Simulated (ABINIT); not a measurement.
# A GW chain in ABINIT: Li2O (Fm-3m), part 2 of 3

How does a plane-wave GW calculation on Li2O (Fm-3m) run from the first input to the gap?

ABINIT 10.8.3; LDA and many-body steps on it, plane waves. Known limits of the many-body steps: not at the basis limit; coarse k mesh.

So far. Step 2 (Ground state): The gap is indirect, with the least direct gap 0.47 eV higher.

## (3) Bands along the symmetry lines

Level of this step: DFT, LDA, plane waves, norm-conserving pseudopotentials (ABINIT).

Levels along a band path, at the cheap level, show where the edges lie and whether the meshes to come will hold them.

The input, run.abi:

```
acell 3*1.0 Angstrom
rprim 
  -0.000000000000 2.305000000000 2.305000000000
  2.305000000000 0.000000000000 2.305000000000
  2.305000000000 2.305000000000 -0.000000000000
ntypat 2
znucl 3 8
natom 3
typat 1 1 2
xred 
  0.250000000000 0.250000000000 0.250000000000
  0.750000000000 0.750000000000 0.750000000000
  0.000000000000 0.000000000000 0.000000000000
pp_dirpath "pseudos"
pseudos "Li.upf, O.upf"
ecut 36
iscf -2
irdden 1
kptopt 0
nkpt 50
kpt 
  0.00000000 0.00000000 0.00000000
  0.06250000 0.00000000 0.06250000
  0.12500000 0.00000000 0.12500000
  0.18750000 0.00000000 0.18750000
  0.25000000 0.00000000 0.25000000
  0.31250000 0.00000000 0.31250000
  0.37500000 0.00000000 0.37500000
  0.43750000 0.00000000 0.43750000
  0.50000000 0.00000000 0.50000000
  0.51562500 0.03125000 0.51562500
  0.53125000 0.06250000 0.53125000
  0.54687500 0.09375000 0.54687500
  0.56250000 0.12500000 0.56250000
  0.57812500 0.15625000 0.57812500
  0.59375000 0.18750000 0.59375000
  0.60937500 0.21875000 0.60937500
  0.62500000 0.25000000 0.62500000
  0.37500000 0.37500000 0.75000000
  0.32812500 0.32812500 0.65625000
  0.28125000 0.28125000 0.56250000
  0.23437500 0.23437500 0.46875000
  0.18750000 0.18750000 0.37500000
  0.14062500 0.14062500 0.28125000
  0.09375000 0.09375000 0.18750000
  0.04687500 0.04687500 0.09375000
  0.00000000 0.00000000 0.00000000
  0.06250000 0.06250000 0.06250000
  0.12500000 0.12500000 0.12500000
  0.18750000 0.18750000 0.18750000
  0.25000000 0.25000000 0.25000000
  0.31250000 0.31250000 0.31250000
  0.37500000 0.37500000 0.37500000
  0.43750000 0.43750000 0.43750000
  0.50000000 0.50000000 0.50000000
  0.50000000 0.46875000 0.53125000
  0.50000000 0.43750000 0.56250000
  0.50000000 0.40625000 0.59375000
  0.50000000 0.37500000 0.62500000
  0.50000000 0.34375000 0.65625000
  0.50000000 0.31250000 0.68750000
  0.50000000 0.28125000 0.71875000
  0.50000000 0.25000000 0.75000000
  0.50000000 0.21875000 0.71875000
  0.50000000 0.18750000 0.68750000
  0.50000000 0.15625000 0.65625000
  0.50000000 0.12500000 0.62500000
  0.50000000 0.09375000 0.59375000
  0.50000000 0.06250000 0.56250000
  0.50000000 0.03125000 0.53125000
  0.50000000 0.00000000 0.50000000
istwfk *1
nband 13
nbdbuf 2
tolwfr 1e-08
nstep 40
prtwf 0
prtvol 0
indata_prefix "in"
outdata_prefix "out"
tmpdata_prefix "tmp"
```

Command:

```
$ OMP_NUM_THREADS=1 mpirun -n 4 abinit run.abi > log
```

Numbers of over 12 decimals in the logs are rounded to 6 here.

Log:

```text
.Version 10.8.3 of ABINIT. v10.8.2 released Aug 2026.

 Symmetries : space group Fm -3 m (#225); Bravais cF (face-center cubic)
[... echo of the input left out ...]
== DATASET  1 ==================================================================
-   mpi_nproc: 4, omp_nthreads: 1 (-1 if OMP is not activated)

--- !DatasetInfo
iteration_state: {dtset: 1, }
dimensions: {natom: 3, nkpt: 50, mband: 13, nsppol: 1, nspinor: 1, nspden: 1, mpw: 1727, }
cutoff_energies: {ecut:  36.0, pawecutdg:  -1.0, }
electrons: {nelect:   1.20000000E+01, charge:   0.00000000E+00, occopt:   1.00000000E+00, tsmear:   1.00000000E-02, }

 Real(R)+Recip(G) space primitive vectors, cartesian coordinates (Bohr,Bohr^-1):
 R(1)=  0.0000000  4.3558187  4.3558187  G(1)= -0.1147890  0.1147890  0.1147890
 R(2)=  4.3558187  0.0000000  4.3558187  G(2)=  0.1147890 -0.1147890  0.1147890
 R(3)=  4.3558187  4.3558187  0.0000000  G(3)=  0.1147890  0.1147890 -0.1147890
 Unit cell volume ucvol=  1.6528726E+02 bohr^3
 Angles (23,13,12)=  6.00000000E+01  6.00000000E+01  6.00000000E+01 degrees

 getcut: wavevector=  0.0000  0.0000  0.0000  ngfft=  36  36  36
         ecut(hartree)=     36.000   => boxcut(ratio)=   2.16372

--- Pseudopotential description ------------------------------------------------
- Li Generated using ONCVPSP code by D. R. Hamann
-  3.00000   3.00000  180309                  znucl, zion, pspdat
12 -1012 1 -1 1944                            pspcod,pspxc,lmax,lloc,mmax
     nproj     2     2     0
  pspatm : epsatm=    2.61415252
         --- l  ekb(1:nproj) -->
             0   -4.854561   -1.448487
             1   -2.179236   -0.444438
 pspatm: atomic psp has been read  and splines computed

- O Generated using ONCVPSP code by D. R. Hamann
-  8.00000   6.00000  201201                  znucl, zion, pspdat
12 -1012 2 -1 926                             pspcod,pspxc,lmax,lloc,mmax
     nproj     2     2     1
  pspatm : epsatm=    6.27558587
         --- l  ekb(1:nproj) -->
             0    6.026028    0.816167
[...]
2   -1.033686
 pspatm: atomic psp has been read  and splines computed

--------------------------------------------------------------------------------

================================================================================
 prteigrs : about to open file out_EIG
 Non-SCF case, kpt    1 (  0.00000  0.00000  0.00000), residuals and eigenvalues=
  1.59E-09  6.11E-09  3.50E-09  1.27E-09  3.05E-09  6.98E-09  4.40E-09  5.55E-10
  1.19E-09  5.06E-09  2.50E-09  9.00E-09  2.28E-09
 -1.5168E+00 -1.5030E+00 -5.3255E-01  2.1147E-02  2.1147E-02  2.1147E-02
  2.1616E-01  4.4960E-01  4.4960E-01  4.4960E-01  7.1287E-01  7.1287E-01
  7.1287E-01
 Non-SCF case, kpt    2 (  0.06250  0.00000  0.06250), residuals and eigenvalues=
  1.40E-09  5.60E-09  3.92E-09  1.45E-09  1.50E-09  9.97E-09  4.67E-10  8.07E-10
  8.69E-09  2.63E-09  9.74E-09  3.84E-09  5.81E-08
[...]
5.71E-09  6.55E-10  1.86E-09  5.66E-09  5.36E-08
[...]
7.5010E-01
[...]
Non-SCF case, kpt   49 (  0.50000  0.03125  0.53125), residuals and eigenvalues=
[...]
8.6572E-01
 Non-SCF case, kpt   50 (  0.50000  0.00000  0.50000), residuals and eigenvalues=
[...]
-1.5114E+00 -1.5069E+00 -5.2318E-01 -3.7414E-02 -3.1476E-02 -3.1476E-02
  1.9903E-01  5.1050E-01  5.1050E-01  5.5866E-01  5.9773E-01  7.5309E-01
  8.7409E-01

--- !ResultsGS
iteration_state: {dtset: 1, }
comment   : Summary of ground state results
lattice_vectors:
- [ -0.0000000,   4.3558187,   4.3558187, ]
- [  4.3558187,   0.0000000,   4.3558187, ]
- [  4.3558187,   4.3558187,  -0.0000000, ]
lattice_lengths: [   6.16006,    6.16006,    6.16006, ]
lattice_angles: [ 60.000,  60.000,  60.000, ] # degrees, (23, 13, 12)
lattice_volume:   1.6528726E+02
convergence: {deltae:  0.000E+00, res2:  0.000E+00, residm:  9.969E-09, diffor:  0.000E+00, }
etotal    :  -3.08752226E+01
entropy   :   0.00000000E+00
fermie    :   2.11466889E-02
cartesian_stress_tensor: null
pressure_GPa: null
xred      :
- [  2.5000E-01,   2.5000E-01,   2.5000E-01, Li]
- [  7.5000E-01,   7.5000E-01,   7.5000E-01, Li]
- [  0.0000E+00,   0.0000E+00,   0.0000E+00,  O]
cartesian_forces: null
force_length_stats: {min: null, max: null, mean: null, }

 Integrated electronic density in atomic spheres:
 ------------------------------------------------
 Atom  Sphere_radius  Integrated_density
[...]
================================================================================

 ----iterations are completed or convergence reached----

 Mean square residual over all n,k,spin=   32.514E-10; max=  99.688E-10
 reduced coordinates (array xred) for    3 atoms
[...]
0.750000000000      0.750000000000      0.750000000000
       0.000000000000      0.000000000000      0.000000000000

 cartesian coordinates (angstrom) at end:
    1      1.152500     1.152500     1.152500
    2      3.457500     3.457500     3.457500
    3      0.000000     0.000000     0.000000
 length scales=  1.889726125908  1.889726125908  1.889726125908 bohr
              =  1.000000000000  1.000000000000  1.000000000000 angstroms
 prteigrs : about to open file out_EIG
 Eigenvalues (hartree) for nkpt=  50  k points:
 kpt#   1, nband= 13, wtk=  1.00000, kpt=  0.0000  0.0000  0.0000 (reduced coord)
[...]
kpt#   2, nband= 13, wtk=  1.00000, kpt=  0.0625  0.0000  0.0625 (reduced coord)
[...]
kpt#   3, nband= 13, wtk=  1.00000, kpt=  0.1250  0.0000  0.1250 (reduced coord)
[...]
kpt#  49, nband= 13, wtk=  1.00000, kpt=  0.5000  0.0313  0.5313 (reduced coord)
  -1.51131   -1.50691   -0.52316   -0.03734   -0.03220   -0.03152    0.20138    0.50651
   0.51098    0.55819    0.59903    0.75668    0.86572
 kpt#  50, nband= 13, wtk=  1.00000, kpt=  0.5000  0.0000  0.5000 (reduced coord)
  -1.51135   -1.50687   -0.52318   -0.03741   -0.03148   -0.03148    0.19903    0.51050
   0.51050    0.55866    0.59773    0.75309    0.87409

== END DATASET(S) ==============================================================
================================================================================

 -outvars: echo values of variables after computation  --------
            nband          13
             nkpt          50
          spgroup         225
 [... the other variables as echoed above ...]

 Calculation completed.
```

Wall time 4.7 s (4 MPI ranks of Arm Neoverse V1, shared host); peak memory 0.31 GiB.

Numbers from this step:

| Quantity | Value |
| --- | --- |
| gap | 4.840 eV |
| k of the valence top | 0, 0, 0 |
| k of the conduction bottom | 0.5, 0, 0.5 |
| least direct gap | 5.306 eV |

The gap is 4.840 eV, as in the run before at this level.

The electronic bands at the labelled points (eV, zero at the top of the highest filled band; v1 is the highest filled band, c1 the lowest empty one):

| point | v4 | v3 | v2 | v1 | c1 | c2 | c3 | c4 |
| --- | --- | --- | --- | --- | --- | --- | --- | --- |
| Γ | -15.07 | 0.00 | 0.00 | 0.00 | 5.31 | 11.66 | 11.66 | 11.66 |
| halfway | -14.94 | -1.06 | -0.77 | -0.77 | 6.04 | 12.32 | 12.32 | 13.36 |
| X | -14.81 | -1.59 | -1.43 | -1.43 | 4.84 | 13.32 | 13.32 | 14.63 |
| halfway | -14.81 | -1.66 | -1.58 | -1.35 | 5.32 | 12.70 | 13.24 | 14.52 |
| U | -14.80 | -2.07 | -1.52 | -1.13 | 6.43 | 11.46 | 13.09 | 14.21 |
| jump to K | -14.80 | -2.07 | -1.52 | -1.13 | 6.43 | 11.46 | 13.09 | 14.21 |
| halfway | -14.93 | -1.74 | -0.81 | -0.24 | 7.04 | 10.93 | 12.53 | 13.59 |
| Γ | -15.07 | 0.00 | 0.00 | 0.00 | 5.31 | 11.66 | 11.66 | 11.66 |
| halfway | -14.97 | -1.57 | -0.25 | -0.25 | 6.67 | 11.54 | 12.16 | 12.16 |
| L | -14.85 | -2.81 | -0.46 | -0.46 | 9.12 | 9.76 | 11.84 | 11.84 |
| halfway | -14.82 | -2.50 | -1.02 | -0.84 | 7.84 | 10.14 | 12.87 | 13.26 |
| W | -14.80 | -1.89 | -1.51 | -1.51 | 7.07 | 10.25 | 13.97 | 13.97 |
| halfway | -14.80 | -1.67 | -1.57 | -1.45 | 5.75 | 11.92 | 13.51 | 14.43 |
| X | -14.81 | -1.59 | -1.43 | -1.43 | 4.84 | 13.32 | 13.32 | 14.63 |

The electronic bands as a text plot (rows in eV, shown from -8.0 to 10.8 only):

```
   10.4 |                  +++++               ++     +++++++
    9.7 |                                        +++++
    8.9 |                                       +++++
    8.1 |                   ++                 +     ++
    7.3 |                  +  +++            ++        +++++
    6.5 |                 +      ++        ++               +
    5.7 | ++++++++      ++         +++  +++                  ++
    5.0 |+        ++++++              ++                       ++
    4.2 |
    3.4 |
    2.6 |
    1.8 |
    1.0 |
    0.2 |**                      **********
   -0.5 |  *****           ***********   **************
   -1.3 |     ****************** **        **         ***********
   -2.1 |               *********            ***      *******
   -2.9 |                                       ******
   -3.7 |
   -4.5 |
   -5.3 |
   -6.0 |
   -6.8 |
   -7.6 |
         Γ           X  U|K            Γ         L        W     X
```

## (4) Empty states on the mesh, 4×4×4 mesh, 28 bands

The sums over transitions need many empty states on a uniform mesh; this step solves for them.

The input, run.abi:

```
acell 3*1.0 Angstrom
rprim 
  -0.000000000000 2.305000000000 2.305000000000
  2.305000000000 0.000000000000 2.305000000000
  2.305000000000 2.305000000000 -0.000000000000
ntypat 2
znucl 3 8
natom 3
typat 1 1 2
xred 
  0.250000000000 0.250000000000 0.250000000000
  0.750000000000 0.750000000000 0.750000000000
  0.000000000000 0.000000000000 0.000000000000
pp_dirpath "pseudos"
pseudos "Li.upf, O.upf"
ecut 36
ngkpt 4 4 4
nshiftk 1
shiftk 0 0 0
kptopt 1
chksymbreak 0
iscf -2
irdden 1
istwfk *1
nband 28
nbdbuf 4
tolwfr 1e-09
nstep 60
prtvol 0
indata_prefix "in"
outdata_prefix "out"
tmpdata_prefix "tmp"
```

Log:

```text
.Version 10.8.3 of ABINIT. v10.8.2 released Aug 2026.

 Symmetries : space group Fm -3 m (#225); Bravais cF (face-center cubic)
[... echo of the input left out ...]
== DATASET  1 ==================================================================
-   mpi_nproc: 4, omp_nthreads: 1 (-1 if OMP is not activated)

--- !DatasetInfo
iteration_state: {dtset: 1, }
dimensions: {natom: 3, nkpt: 8, mband: 28, nsppol: 1, nspinor: 1, nspden: 1, mpw: 1724, }
cutoff_energies: {ecut:  36.0, pawecutdg:  -1.0, }
electrons: {nelect:   1.20000000E+01, charge:   0.00000000E+00, occopt:   1.00000000E+00, tsmear:   1.00000000E-02, }

 Real(R)+Recip(G) space primitive vectors, cartesian coordinates (Bohr,Bohr^-1):
 R(1)=  0.0000000  4.3558187  4.3558187  G(1)= -0.1147890  0.1147890  0.1147890
 R(2)=  4.3558187  0.0000000  4.3558187  G(2)=  0.1147890 -0.1147890  0.1147890
 R(3)=  4.3558187  4.3558187  0.0000000  G(3)=  0.1147890  0.1147890 -0.1147890
 Unit cell volume ucvol=  1.6528726E+02 bohr^3
 Angles (23,13,12)=  6.00000000E+01  6.00000000E+01  6.00000000E+01 degrees

 getcut: wavevector=  0.0000  0.0000  0.0000  ngfft=  36  36  36
         ecut(hartree)=     36.000   => boxcut(ratio)=   2.16372

--- Pseudopotential description ------------------------------------------------
- Li Generated using ONCVPSP code by D. R. Hamann
-  3.00000   3.00000  180309                  znucl, zion, pspdat
12 -1012 1 -1 1944                            pspcod,pspxc,lmax,lloc,mmax
     nproj     2     2     0
  pspatm : epsatm=    2.61415252
         --- l  ekb(1:nproj) -->
             0   -4.854561   -1.448487
             1   -2.179236   -0.444438
 pspatm: atomic psp has been read  and splines computed

- O Generated using ONCVPSP code by D. R. Hamann
-  8.00000   6.00000  201201                  znucl, zion, pspdat
12 -1012 2 -1 926                             pspcod,pspxc,lmax,lloc,mmax
     nproj     2     2     1
  pspatm : epsatm=    6.27558587
         --- l  ekb(1:nproj) -->
             0    6.026028    0.816167
[...]
2   -1.033686
 pspatm: atomic psp has been read  and splines computed

--------------------------------------------------------------------------------

================================================================================
 prteigrs : about to open file out_EIG
 Non-SCF case, kpt    1 (  0.00000  0.00000  0.00000), residuals and eigenvalues=
  8.96E-11  7.88E-10  3.53E-11  5.61E-11  3.06E-10  6.39E-10  4.29E-11  5.89E-11
  9.83E-11  1.99E-10  5.41E-11  1.99E-10  4.87E-10  3.47E-10  7.61E-10  1.68E-10
  2.79E-10  8.02E-10  2.92E-10  2.64E-10  2.09E-10  2.37E-10  7.16E-10  8.62E-10
  8.89E-10  4.39E-09  5.54E-08  3.21E-08
 -1.5168E+00 -1.5030E+00 -5.3255E-01  2.1147E-02  2.1147E-02  2.1147E-02
  2.1616E-01  4.4960E-01  4.4960E-01  4.4960E-01  7.1287E-01  7.1287E-01
  7.1287E-01  8.0282E-01  8.0282E-01  1.0361E+00  1.0361E+00  1.0361E+00
  1.0451E+00  1.2050E+00  1.7284E+00  1.7284E+00  1.7284E+00  1.8095E+00
  1.8095E+00  1.8613E+00  1.8613E+00  1.8613E+00
 prteigrs : prtvol=0 or 1, do not print more k-points.

--- !ResultsGS
iteration_state: {dtset: 1, }
comment   : Summary of ground state results
lattice_vectors:
- [ -0.0000000,   4.3558187,   4.3558187, ]
- [  4.3558187,   0.0000000,   4.3558187, ]
- [  4.3558187,   4.3558187,  -0.0000000, ]
lattice_lengths: [   6.16006,    6.16006,    6.16006, ]
lattice_angles: [ 60.000,  60.000,  60.000, ] # degrees, (23, 13, 12)
lattice_volume:   1.6528726E+02
convergence: {deltae:  0.000E+00, res2:  0.000E+00, residm:  9.601E-10, diffor:  0.000E+00, }
etotal    :  -3.08752226E+01
entropy   :   0.00000000E+00
fermie    :   2.11466889E-02
cartesian_stress_tensor: null
pressure_GPa: null
xred      :
- [  2.5000E-01,   2.5000E-01,   2.5000E-01, Li]
- [  7.5000E-01,   7.5000E-01,   7.5000E-01, Li]
- [  0.0000E+00,   0.0000E+00,   0.0000E+00,  O]
cartesian_forces: null
force_length_stats: {min: null, max: null, mean: null, }

 Integrated electronic density in atomic spheres:
 ------------------------------------------------
 Atom  Sphere_radius  Integrated_density
[...]
================================================================================

 ----iterations are completed or convergence reached----

 Mean square residual over all n,k,spin=   31.792E-11; max=  96.006E-11
 reduced coordinates (array xred) for    3 atoms
[...]
0.750000000000      0.750000000000      0.750000000000
       0.000000000000      0.000000000000      0.000000000000

 cartesian coordinates (angstrom) at end:
    1      1.152500     1.152500     1.152500
    2      3.457500     3.457500     3.457500
    3      0.000000     0.000000     0.000000
 length scales=  1.889726125908  1.889726125908  1.889726125908 bohr
              =  1.000000000000  1.000000000000  1.000000000000 angstroms
 prteigrs : about to open file out_EIG
 Eigenvalues (hartree) for nkpt=   8  k points:
 kpt#   1, nband= 28, wtk=  0.01563, kpt=  0.0000  0.0000  0.0000 (reduced coord)
  -1.51679   -1.50300   -0.53255    0.02115    0.02115    0.02115    0.21616    0.44960
   0.44960    0.44960    0.71287    0.71287    0.71287    0.80282    0.80282    1.03605
   1.03605    1.03605    1.04509    1.20495    1.72840    1.72840    1.72840    1.80955
   1.80955    1.86131    1.86131    1.86131
 prteigrs : prtvol=0 or 1, do not print more k-points.

== END DATASET(S) ==============================================================
================================================================================

 -outvars: echo values of variables after computation  --------
            nband          28
             nkpt           8
          spgroup         225
 [... the other variables as echoed above ...]

 Calculation completed.
```

Run time: 3 s. Hardware: 4 MPI ranks; peak memory 0.27 GiB; 12 s of CPU time.

This step gave:

```
gap                                                           : 4.840 eV
k of the valence top                                          : 0, 0, 0
k of the conduction bottom                                    : 0.5, 0.5, 0
least direct gap                                              : 5.306 eV
k points computed                                             : 8
lowest point of the top converged band, above the valence top : 40.42 eV
```

On this mesh the gap is 4.840 eV.

(Part 2 of 3 ends here.)

[Paths, hosts, dates, memory and timing lines, banners, echoed tables and standing remarks are left out of the program output.]

[Logs are printed without paths, hosts, clocks, repeated set-up lines and the standing remarks that a program may print on its own settings, such as how far it seeks lower states.]

[Runs of the session that timed out or met a known fault of the program may be left out.]

[Hosts, paths, dates, database ids (printed as entryN), source tags and the programs' standing remarks are cut or masked in the printed files.]

[G0W0 gaps are taken among the corrected bands and points alone; a level outside them can change the order at an edge.]

[Where the unnamed code stands beside ABINIT at settings called matched, ABINIT's density can come from a denser mesh and the files from another edition; pairs whose starting gaps differed by over 0.03 eV were left out, so agreement reads better than it is.]
